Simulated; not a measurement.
# Cr2Te3: which magnetic order is lowest, part 2 of 3

Aim: find out whether Cr2Te3 carries moments, and which collinear order costs least.

Plane-wave spin-polarised DFT; first run at PBEsol with U = 3.5 eV on Cr d; each input names its own settings.

So far, largest site moment (μB): step 2 (run 1 (ferro ++++++++)) 3.61.

### Step 3. Run 2 (antiferro +−−+−+−+)

Level of this step: PBEsol with U = 3.5 eV on Cr d; plane-wave spin-polarised DFT, collinear, default PAW files, self-consistent single point.

Opposed moments come next; the k mesh has the same density, so that energies compare.

The shells start from the occupation matrices of the lowest run so far, in the hope that the orders share one orbital state.

File input.yaml:

```yaml
crystal:
  lattice:
    - [6.814, 0.0, 0.0]
    - [-3.407, 5.9010971014, 0.0]
    - [0.0, 0.0, 12.073]
  atoms:
    - { symbol: Cr, position: [0.3333333333, 0.6666666667, 0.25], spin: 3.0 }
    - { symbol: Cr, position: [0.6666666667, 0.3333333333, 0.75], spin: -3.0 }
    - { symbol: Cr, position: [0.0, 0.0, 0.0], spin: -3.0 }
    - { symbol: Cr, position: [0.0, 0.0, 0.5], spin: 3.0 }
    - { symbol: Cr, position: [0.3333333333, 0.6666666667, 0.0], spin: -3.0 }
    - { symbol: Cr, position: [0.3333333333, 0.6666666667, 0.5], spin: 3.0 }
    - { symbol: Cr, position: [0.6666666667, 0.3333333333, 0.0], spin: -3.0 }
    - { symbol: Cr, position: [0.6666666667, 0.3333333333, 0.5], spin: 3.0 }
    - { symbol: Te, position: [0.3400333333, 0.0029666667, 0.372] }
    - { symbol: Te, position: [0.9970333333, 0.3370666667, 0.372] }
    - { symbol: Te, position: [0.6629333333, 0.6599666667, 0.372] }
    - { symbol: Te, position: [0.9970333333, 0.6599666667, 0.128] }
    - { symbol: Te, position: [0.6629333333, 0.0029666667, 0.128] }
    - { symbol: Te, position: [0.3400333333, 0.3370666667, 0.128] }
    - { symbol: Te, position: [0.6599666667, 0.9970333333, 0.628] }
    - { symbol: Te, position: [0.0029666667, 0.6629333333, 0.628] }
    - { symbol: Te, position: [0.3370666667, 0.3400333333, 0.628] }
    - { symbol: Te, position: [0.0029666667, 0.3400333333, 0.872] }
    - { symbol: Te, position: [0.3370666667, 0.9970333333, 0.872] }
    - { symbol: Te, position: [0.6599666667, 0.6629333333, 0.872] }
magnetization:
  spin_polarized: true
kpoints:
  mp_grid: { grid: [6, 6, 4] }
hamiltonian:
  xc: pbesol
  hubbard:
    occupation_matrices:
      a0_more:
        matrix:
          - [0.9704, 0.0, 0.0, 0.0, 0.0]
          - [0.0, 0.8498, 0.0, 0.0961, 0.0]
          - [0.0, 0.0, 0.8498, 0.0, -0.0961]
          - [0.0, 0.0961, 0.0, 0.894, 0.0]
          - [0.0, 0.0, -0.0961, 0.0, 0.894]
      a0_less:
        matrix:
          - [0.0746, 0.0, 0.0, 0.0, 0.0]
          - [0.0, 0.1371, 0.0, -0.0649, 0.0]
          - [0.0, 0.0, 0.1371, 0.0, 0.0649]
          - [0.0, -0.0649, 0.0, 0.1029, 0.0]
          - [0.0, 0.0, 0.0649, 0.0, 0.1029]
      a1_more:
        matrix:
          - [0.9704, 0.0, 0.0, 0.0, 0.0]
          - [0.0, 0.8498, 0.0, 0.0961, 0.0]
          - [0.0, 0.0, 0.8498, 0.0, -0.0961]
          - [0.0, 0.0961, 0.0, 0.894, 0.0]
          - [0.0, 0.0, -0.0961, 0.0, 0.894]
      a1_less:
        matrix:
          - [0.0746, 0.0, 0.0, 0.0, 0.0]
          - [0.0, 0.1371, 0.0, -0.0649, 0.0]
          - [0.0, 0.0, 0.1371, 0.0, 0.0649]
          - [0.0, -0.0649, 0.0, 0.1029, 0.0]
          - [0.0, 0.0, 0.0649, 0.0, 0.1029]
      a2_more:
        matrix:
          - [0.983, 0.0, 0.0, 0.0, 0.0]
          - [0.0, 0.8094, 0.0, -0.1108, -0.0138]
          - [0.0, 0.0, 0.8094, -0.0138, 0.1108]
          - [0.0, -0.1108, -0.0138, 0.9086, 0.0]
          - [0.0, -0.0138, 0.1108, 0.0, 0.9086]
      a2_less:
        matrix:
          - [0.0414, 0.0, 0.0, 0.0, 0.0]
          - [0.0, 0.1307, 0.0, 0.0642, 0.0082]
          - [0.0, 0.0, 0.1307, 0.0082, -0.0642]
          - [0.0, 0.0642, 0.0082, 0.0855, 0.0]
          - [0.0, 0.0082, -0.0642, 0.0, 0.0855]
      a3_more:
        matrix:
          - [0.983, 0.0, 0.0, 0.0, 0.0]
          - [0.0, 0.8094, 0.0, -0.1108, 0.0138]
          - [0.0, 0.0, 0.8094, 0.0138, 0.1108]
          - [0.0, -0.1108, 0.0138, 0.9086, 0.0]
          - [0.0, 0.0138, 0.1108, 0.0, 0.9086]
      a3_less:
        matrix:
          - [0.0414, 0.0, 0.0, 0.0, 0.0]
          - [0.0, 0.1307, 0.0, 0.0642, -0.0082]
          - [0.0, 0.0, 0.1307, -0.0082, -0.0642]
          - [0.0, 0.0642, -0.0082, 0.0855, 0.0]
          - [0.0, -0.0082, -0.0642, 0.0, 0.0855]
      a4_more:
        matrix:
          - [0.9779, 0.0, 0.0, 0.0, 0.0]
          - [0.0, 0.8043, 0.0, -0.1206, 0.0081]
          - [0.0, 0.0, 0.8043, 0.0081, 0.1206]
          - [0.0, -0.1206, 0.0081, 0.9022, 0.0]
          - [0.0, 0.0081, 0.1206, 0.0, 0.9022]
      a4_less:
        matrix:
          - [0.0543, 0.0, 0.0, 0.0, 0.0]
          - [0.0, 0.1523, 0.0, 0.0723, -0.0047]
          - [0.0, 0.0, 0.1523, -0.0047, -0.0723]
          - [0.0, 0.0723, -0.0047, 0.0994, 0.0]
          - [0.0, -0.0047, -0.0723, 0.0, 0.0994]
      a5_more:
        matrix:
          - [0.9779, 0.0, 0.0, 0.0, 0.0]
          - [0.0, 0.8043, 0.0, -0.1206, -0.0081]
          - [0.0, 0.0, 0.8043, -0.0081, 0.1206]
          - [0.0, -0.1206, -0.0081, 0.9022, 0.0]
          - [0.0, -0.0081, 0.1206, 0.0, 0.9022]
      a5_less:
        matrix:
          - [0.0543, 0.0, 0.0, 0.0, 0.0]
          - [0.0, 0.1523, 0.0, 0.0723, 0.0047]
          - [0.0, 0.0, 0.1523, 0.0047, -0.0723]
          - [0.0, 0.0723, 0.0047, 0.0994, 0.0]
          - [0.0, 0.0047, -0.0723, 0.0, 0.0994]
      a6_more:
        matrix:
          - [0.9779, 0.0, 0.0, 0.0, 0.0]
          - [0.0, 0.8043, 0.0, -0.1206, 0.0081]
          - [0.0, 0.0, 0.8043, 0.0081, 0.1206]
          - [0.0, -0.1206, 0.0081, 0.9022, 0.0]
          - [0.0, 0.0081, 0.1206, 0.0, 0.9022]
      a6_less:
        matrix:
          - [0.0543, 0.0, 0.0, 0.0, 0.0]
          - [0.0, 0.1523, 0.0, 0.0723, -0.0047]
          - [0.0, 0.0, 0.1523, -0.0047, -0.0723]
          - [0.0, 0.0723, -0.0047, 0.0994, 0.0]
          - [0.0, -0.0047, -0.0723, 0.0, 0.0994]
      a7_more:
        matrix:
          - [0.9779, 0.0, 0.0, 0.0, 0.0]
          - [0.0, 0.8043, 0.0, -0.1206, -0.0081]
          - [0.0, 0.0, 0.8043, -0.0081, 0.1206]
          - [0.0, -0.1206, -0.0081, 0.9022, 0.0]
          - [0.0, -0.0081, 0.1206, 0.0, 0.9022]
      a7_less:
        matrix:
          - [0.0543, 0.0, 0.0, 0.0, 0.0]
          - [0.0, 0.1523, 0.0, 0.0723, 0.0047]
          - [0.0, 0.0, 0.1523, 0.0047, -0.0723]
          - [0.0, 0.0723, 0.0047, 0.0994, 0.0]
          - [0.0, 0.0047, -0.0723, 0.0, 0.0994]
    sites:
      - { site: 0, l: d, u_eff: 3.5, starting_ns: [{ spin: up, occupation_matrix: a0_more }, { spin: down, occupation_matrix: a0_less }] }
      - { site: 1, l: d, u_eff: 3.5, starting_ns: [{ spin: up, occupation_matrix: a1_less }, { spin: down, occupation_matrix: a1_more }] }
      - { site: 2, l: d, u_eff: 3.5, starting_ns: [{ spin: up, occupation_matrix: a2_less }, { spin: down, occupation_matrix: a2_more }] }
      - { site: 3, l: d, u_eff: 3.5, starting_ns: [{ spin: up, occupation_matrix: a3_more }, { spin: down, occupation_matrix: a3_less }] }
      - { site: 4, l: d, u_eff: 3.5, starting_ns: [{ spin: up, occupation_matrix: a4_less }, { spin: down, occupation_matrix: a4_more }] }
      - { site: 5, l: d, u_eff: 3.5, starting_ns: [{ spin: up, occupation_matrix: a5_more }, { spin: down, occupation_matrix: a5_less }] }
      - { site: 6, l: d, u_eff: 3.5, starting_ns: [{ spin: up, occupation_matrix: a6_less }, { spin: down, occupation_matrix: a6_more }] }
      - { site: 7, l: d, u_eff: 3.5, starting_ns: [{ spin: up, occupation_matrix: a7_more }, { spin: down, occupation_matrix: a7_less }] }
scf:
  occupations: { method: fermi_dirac, width: 0.05 }
  lower_state_search: "off"
checkpoint:
  write: ground.run
  compress: false
  write_wavefunctions: false
  write_every: 100000
```

Launch:

```
dft run input.yaml --threads 32 --pin off --max-ram 92160MiB --backend cuda --events-out ev --progress --plain --runs-dir out --max-vram 78GiB
```

Numbers of over 12 decimals in the logs are rounded to 6 here.

What it wrote:

```text
[...]
GPU FFT provider: cuFFT
GPU libraries: cuBLAS 13.8.1, cuFFT 12.4.0, cuSOLVER 12.3.2
[...]
Crystal: 20 atoms, lattice volume = 485.456 Å³
Basis set: ecut = 420 eV, 9533 PW (Γ)
Bands: 197, of which v1, the nominal top of the filled ones, is band 152 counted from 1 (151 counted from 0)
Symmetry: 3 space group operations
[...]
k-points: 30 of 144 (time reversal used)
[...]
Starting moments: Σ|m| = 24 μB on 8 of 20 sites
Starting magnetic order: altermagnet, g-wave, bulk spin-momentum locking; spin-degenerate planes through Γ normal to [1 -1 0], [1 2 0], [2 1 0] of the run's lattice
[...]
GPU buffer pool allocated for 186624 grid points (all kernels)
[...]
SCF iter   1: F=—  HF=-109602.750001 eV  |F-HF|=—  |Δ(HF+E_count)|=         —  Δρ=5.20e-2 (↑5.20e-2 ↓5.20e-2)  dr2=5.08e1  dr2_m=2.31e0  M=-0.000 μB ∫|m|=28.408 μB  β_m=1.00  ethr=3.10e-3  ⟨swp⟩=6.0  Hψ=44503  notcnv=0  defer=177
[...]
spin=Collinear: Resta preconditioning applied to the charge; magnetization (m = ρ↑ − ρ↓) channel mixes plain (no charge-response kernel on spin).
SCF iter   2: F=—  HF=-109598.912387 eV  |F-HF|=—  |Δ(HF+E_count)|=    3.84e0  Δρ=2.84e-2 (↑2.84e-2 ↓2.84e-2)  dr2=1.92e0  dr2_m=3.12e0  M=0.000 μB ∫|m|=33.672 μB  β_m=1.00  ethr=3.10e-3  ⟨swp⟩=3.0  Hψ=23845  notcnv=0  defer=1974
[...]
SCF iter  16: F=-109598.805078 eV  HF=-109598.805078 eV  |F-HF|=2.71e-8  |Δ(HF+E_count)|=   1.54e-7  Δρ=2.45e-6 (↑2.17e-6 ↓2.45e-6)  dr2=7.46e-8  dr2_m=1.05e-8  M=-0.000 μB ∫|m|=35.080 μB  ethr=3.29e-11  ⟨swp⟩=2.0  Hψ=30503  notcnv=0
SCF 1 converged in 16 iterations: F = -109598.805078 eV  dr2 = 7.46e-8
[...]
SCF converged after 16 iterations
Magnetization: -0.0000 μB (152.0000 up, 152.0000 down)
Absolute magnetization: 35.1214 μB (∫|ρ↑−ρ↓|, with the PAW one-centre terms)
[...]
Per-site moments (μB) at R_I (Å): [(3.526139, 1.115895), (-3.526146, 1.115895), (-3.638764, 1.145391), (3.638762, 1.145391), (-3.507373, 1.122046), (3.520692, 1.122046), (-3.520691, 1.122046), (3.507373, 1.122046), (-0.224038, 1.115895), (-0.224038, 1.115895), (-0.224038, 1.115895), (0.161057, 1.115895), (0.161057, 1.115895), (0.161057, 1.115895), (-0.161057, 1.115895), (-0.161057, 1.115895), (-0.161057, 1.115895), (0.224038, 1.115895), (0.224038, 1.115895), (0.224038, 1.115895)]
Free energy (F): -109598.805078 eV
[...]
Internal energy: -109598.742770 eV  (E = F + TS)
E sigma→0 (E₀):  -109598.773924 eV
Entropy (-TS):   -0.062308 eV (-3.115 meV/atom)
Fermi energy:    10.999894 eV
[...]
--- Specified on-site occupations, and those of the state reported ---
  electrons in the specified blocks: 39.6052 specified, 39.4256 found
  site 0 (l=d) ↑: largest change of an orbital's occupation 0.0307; electrons 4.4580 specified, 4.4251 found; spectral distance 0.0466
  site 1 (l=d) ↓: largest change of an orbital's occupation 0.0307; electrons 4.4580 specified, 4.4251 found; spectral distance 0.0466
[...]
and 8 further, of a largest change up to 0.0076
Occupation matrices written to <dir>
```

Wall time 5.3 s (1 × NVIDIA GB200 with 32 threads of Arm Neoverse V2, shared host); peak memory 2 GiB.

Site moment by atom:

```
atom  site moment (μB)
 Cr1              3.53
 Cr2             -3.53
 Cr3             -3.64
 Cr4              3.64
 Cr5             -3.51
 Cr6              3.52
 Cr7             -3.52
 Cr8              3.51
 Te9             -0.22
Te10             -0.22
Te11             -0.22
Te12              0.16
Te13              0.16
Te14              0.16
Te15             -0.16
Te16             -0.16
Te17             -0.16
Te18              0.22
Te19              0.22
Te20              0.22
```

The program warns that the typed orbital occupations were not kept in this run.

The run ends antiferromagnetic, with moments up to 3.64 μB, 14.1 meV an atom above the first run in free energy.

### Step 4. Run 3 (antiferro q=(0,0,1/2) +−+−−++−+−+−−++−)

Wavevectors q are in fractions of the reciprocal vectors of the first cell as typed.

To compare like with like, the orbital state of the lowest run so far is carried over.

The cell is doubled to 40 atoms to hold this order.

Changes to input.yaml since step 3:

```diff
@@ -4,24 +4,44 @@
     - [-3.407, 5.9010971014, 0.0]
-    - [0.0, 0.0, 12.073]
+    - [0.0, 0.0, 24.146]
   atoms:
-    - { symbol: Cr, position: [0.3333333333, 0.6666666667, 0.25], spin: 3.0 }
-    - { symbol: Cr, position: [0.6666666667, 0.3333333333, 0.75], spin: -3.0 }
+    - { symbol: Cr, position: [0.3333333333, 0.6666666667, 0.125], spin: 3.0 }
+    - { symbol: Cr, position: [0.3333333333, 0.6666666667, 0.625], spin: -3.0 }
+    - { symbol: Cr, position: [0.6666666667, 0.3333333333, 0.375], spin: 3.0 }
+    - { symbol: Cr, position: [0.6666666667, 0.3333333333, 0.875], spin: -3.0 }
     - { symbol: Cr, position: [0.0, 0.0, 0.0], spin: -3.0 }
     - { symbol: Cr, position: [0.0, 0.0, 0.5], spin: 3.0 }
-    - { symbol: Cr, position: [0.3333333333, 0.6666666667, 0.0], spin: -3.0 }
-    - { symbol: Cr, position: [0.3333333333, 0.6666666667, 0.5], spin: 3.0 }
+    - { symbol: Cr, position: [0.0, 0.0, 0.25], spin: 3.0 }
+    - { symbol: Cr, position: [0.0, 0.0, 0.75], spin: -3.0 }
+    - { symbol: Cr, position: [0.3333333333, 0.6666666667, 0.0], spin: 3.0 }
+    - { symbol: Cr, position: [0.3333333333, 0.6666666667, 0.5], spin: -3.0 }
+    - { symbol: Cr, position: [0.3333333333, 0.6666666667, 0.25], spin: 3.0 }
+    - { symbol: Cr, position: [0.3333333333, 0.6666666667, 0.75], spin: -3.0 }
     - { symbol: Cr, position: [0.6666666667, 0.3333333333, 0.0], spin: -3.0 }
     - { symbol: Cr, position: [0.6666666667, 0.3333333333, 0.5], spin: 3.0 }
-    - { symbol: Te, position: [0.3400333333, 0.0029666667, 0.372] }
-    - { symbol: Te, position: [0.9970333333, 0.3370666667, 0.372] }
-    - { symbol: Te, position: [0.6629333333, 0.6599666667, 0.372] }
-    - { symbol: Te, position: [0.9970333333, 0.6599666667, 0.128] }
-    - { symbol: Te, position: [0.6629333333, 0.0029666667, 0.128] }
-    - { symbol: Te, position: [0.3400333333, 0.3370666667, 0.128] }
-    - { symbol: Te, position: [0.6599666667, 0.9970333333, 0.628] }
-    - { symbol: Te, position: [0.0029666667, 0.6629333333, 0.628] }
-    - { symbol: Te, position: [0.3370666667, 0.3400333333, 0.628] }
-    - { symbol: Te, position: [0.0029666667, 0.3400333333, 0.872] }
-    - { symbol: Te, position: [0.3370666667, 0.9970333333, 0.872] }
-    - { symbol: Te, position: [0.6599666667, 0.6629333333, 0.872] }
+    - { symbol: Cr, position: [0.6666666667, 0.3333333333, 0.25], spin: 3.0 }
+    - { symbol: Cr, position: [0.6666666667, 0.3333333333, 0.75], spin: -3.0 }
+    - { symbol: Te, position: [0.3400333333, 0.0029666667, 0.186] }
+    - { symbol: Te, position: [0.3400333333, 0.0029666667, 0.686] }
+    - { symbol: Te, position: [0.9970333333, 0.3370666667, 0.186] }
+    - { symbol: Te, position: [0.9970333333, 0.3370666667, 0.686] }
+    - { symbol: Te, position: [0.6629333333, 0.6599666667, 0.186] }
+    - { symbol: Te, position: [0.6629333333, 0.6599666667, 0.686] }
+    - { symbol: Te, position: [0.9970333333, 0.6599666667, 0.064] }
+    - { symbol: Te, position: [0.9970333333, 0.6599666667, 0.564] }
+    - { symbol: Te, position: [0.6629333333, 0.0029666667, 0.064] }
+    - { symbol: Te, position: [0.6629333333, 0.0029666667, 0.564] }
+    - { symbol: Te, position: [0.3400333333, 0.3370666667, 0.064] }
+    - { symbol: Te, position: [0.3400333333, 0.3370666667, 0.564] }
+    - { symbol: Te, position: [0.6599666667, 0.9970333333, 0.314] }
+    - { symbol: Te, position: [0.6599666667, 0.9970333333, 0.814] }
+    - { symbol: Te, position: [0.0029666667, 0.6629333333, 0.314] }
+    - { symbol: Te, position: [0.0029666667, 0.6629333333, 0.814] }
+    - { symbol: Te, position: [0.3370666667, 0.3400333333, 0.314] }
+    - { symbol: Te, position: [0.3370666667, 0.3400333333, 0.814] }
+    - { symbol: Te, position: [0.0029666667, 0.3400333333, 0.436] }
+    - { symbol: Te, position: [0.0029666667, 0.3400333333, 0.936] }
+    - { symbol: Te, position: [0.3370666667, 0.9970333333, 0.436] }
+    - { symbol: Te, position: [0.3370666667, 0.9970333333, 0.936] }
+    - { symbol: Te, position: [0.6599666667, 0.6629333333, 0.436] }
+    - { symbol: Te, position: [0.6599666667, 0.6629333333, 0.936] }
 magnetization:
@@ -29,3 +49,3 @@
 kpoints:
-  mp_grid: { grid: [6, 6, 4] }
+  mp_grid: { grid: [6, 6, 2] }
 hamiltonian:
@@ -148,9 +168,17 @@
       - { site: 0, l: d, u_eff: 3.5, starting_ns: [{ spin: up, occupation_matrix: a0_more }, { spin: down, occupation_matrix: a0_less }] }
-      - { site: 1, l: d, u_eff: 3.5, starting_ns: [{ spin: up, occupation_matrix: a1_less }, { spin: down, occupation_matrix: a1_more }] }
-      - { site: 2, l: d, u_eff: 3.5, starting_ns: [{ spin: up, occupation_matrix: a2_less }, { spin: down, occupation_matrix: a2_more }] }
-      - { site: 3, l: d, u_eff: 3.5, starting_ns: [{ spin: up, occupation_matrix: a3_more }, { spin: down, occupation_matrix: a3_less }] }
-      - { site: 4, l: d, u_eff: 3.5, starting_ns: [{ spin: up, occupation_matrix: a4_less }, { spin: down, occupation_matrix: a4_more }] }
-      - { site: 5, l: d, u_eff: 3.5, starting_ns: [{ spin: up, occupation_matrix: a5_more }, { spin: down, occupation_matrix: a5_less }] }
-      - { site: 6, l: d, u_eff: 3.5, starting_ns: [{ spin: up, occupation_matrix: a6_less }, { spin: down, occupation_matrix: a6_more }] }
-      - { site: 7, l: d, u_eff: 3.5, starting_ns: [{ spin: up, occupation_matrix: a7_more }, { spin: down, occupation_matrix: a7_less }] }
+      - { site: 1, l: d, u_eff: 3.5, starting_ns: [{ spin: up, occupation_matrix: a0_less }, { spin: down, occupation_matrix: a0_more }] }
+      - { site: 2, l: d, u_eff: 3.5, starting_ns: [{ spin: up, occupation_matrix: a1_more }, { spin: down, occupation_matrix: a1_less }] }
+      - { site: 3, l: d, u_eff: 3.5, starting_ns: [{ spin: up, occupation_matrix: a1_less }, { spin: down, occupation_matrix: a1_more }] }
+      - { site: 4, l: d, u_eff: 3.5, starting_ns: [{ spin: up, occupation_matrix: a2_less }, { spin: down, occupation_matrix: a2_more }] }
+      - { site: 5, l: d, u_eff: 3.5, starting_ns: [{ spin: up, occupation_matrix: a2_more }, { spin: down, occupation_matrix: a2_less }] }
+      - { site: 6, l: d, u_eff: 3.5, starting_ns: [{ spin: up, occupation_matrix: a3_more }, { spin: down, occupation_matrix: a3_less }] }
+      - { site: 7, l: d, u_eff: 3.5, starting_ns: [{ spin: up, occupation_matrix: a3_less }, { spin: down, occupation_matrix: a3_more }] }
+      - { site: 8, l: d, u_eff: 3.5, starting_ns: [{ spin: up, occupation_matrix: a4_more }, { spin: down, occupation_matrix: a4_less }] }
+      - { site: 9, l: d, u_eff: 3.5, starting_ns: [{ spin: up, occupation_matrix: a4_less }, { spin: down, occupation_matrix: a4_more }] }
+      - { site: 10, l: d, u_eff: 3.5, starting_ns: [{ spin: up, occupation_matrix: a5_more }, { spin: down, occupation_matrix: a5_less }] }
+      - { site: 11, l: d, u_eff: 3.5, starting_ns: [{ spin: up, occupation_matrix: a5_less }, { spin: down, occupation_matrix: a5_more }] }
+      - { site: 12, l: d, u_eff: 3.5, starting_ns: [{ spin: up, occupation_matrix: a6_less }, { spin: down, occupation_matrix: a6_more }] }
+      - { site: 13, l: d, u_eff: 3.5, starting_ns: [{ spin: up, occupation_matrix: a6_more }, { spin: down, occupation_matrix: a6_less }] }
+      - { site: 14, l: d, u_eff: 3.5, starting_ns: [{ spin: up, occupation_matrix: a7_more }, { spin: down, occupation_matrix: a7_less }] }
+      - { site: 15, l: d, u_eff: 3.5, starting_ns: [{ spin: up, occupation_matrix: a7_less }, { spin: down, occupation_matrix: a7_more }] }
 scf:
```

What it wrote:

```text
[...]
GPU FFT provider: cuFFT
GPU libraries: cuBLAS 13.8.1, cuFFT 12.4.0, cuSOLVER 12.3.2
[...]
Crystal: 40 atoms, lattice volume = 970.912 Å³
Basis set: ecut = 420 eV, 19005 PW (Γ)
Bands: 394, of which v1, the nominal top of the filled ones, is band 304 counted from 1 (303 counted from 0)
Symmetry: 3 space group operations
[...]
Free energy (F): -219197.411325 eV
[...]
Internal energy: -219197.303112 eV  (E = F + TS)
E sigma→0 (E₀):  -219197.357218 eV
Entropy (-TS):   -0.108214 eV (-2.705 meV/atom)
Fermi energy:    10.903800 eV
[...]
--- Specified on-site occupations, and those of the state reported ---
  electrons in the specified blocks: 79.2104 specified, 78.9855 found
[...]
and 24 further, of a largest change up to 0.0153
Occupation matrices written to <dir>
[key lines of the parts left out:]
SCF converged after 18 iterations
Magnetization: -0.0000 μB (304.0000 up, 304.0000 down)
```

Wall time 9.2 s (1 × NVIDIA GB200 with 32 threads); peak memory 3.3 GiB; 88 s of CPU time.

Site moment by element, in μB:

| element | atoms | mean | spread (r.m.s.) | least | largest |
| --- | --- | --- | --- | --- | --- |
| Cr | 16 | 0.00 | 3.53 | -3.64 | 3.64 |
| Te | 24 | 0.00 | 0.20 | -0.28 | 0.28 |

The atoms farthest from the mean of their element:

| atom | x, y, z (Å) | site moment (μB) |
| --- | --- | --- |
| Cr7 | 0.00, 0.00, 6.04 | 3.64 |
| Cr8 | 0.00, 0.00, 18.11 | -3.64 |
| Cr5 | 0.00, 0.00, 0.00 | -3.57 |
| Cr6 | 0.00, 0.00, 12.07 | 3.57 |
| Cr3 | 3.41, 1.97, 9.05 | 3.54 |
| Cr4 | 3.41, 1.97, 21.13 | -3.54 |
| Cr1 | 0.00, 3.93, 3.02 | 3.54 |
| Cr2 | 0.00, 3.93, 15.09 | -3.54 |

The run ends antiferromagnetic, with moments up to 3.64 μB, 19.1 meV an atom above the first run in free energy.

(Continued in part 3 of 3.)

[Logs and program files are shortened in this print: banners, set-up blocks, solver, clock and traceback lines can be left out without a mark of their own.]

[Logs are printed without paths, hosts, clocks, repeated set-up lines and the standing remarks that a program may print on its own settings, such as how far it seeks lower states.]

[Hosts, paths, dates, database ids (printed as entryN), source tags and the programs' standing remarks are cut or masked in the printed files.]

[Where a cell is said to come from a database of computed structures, the database is the Materials Project.]
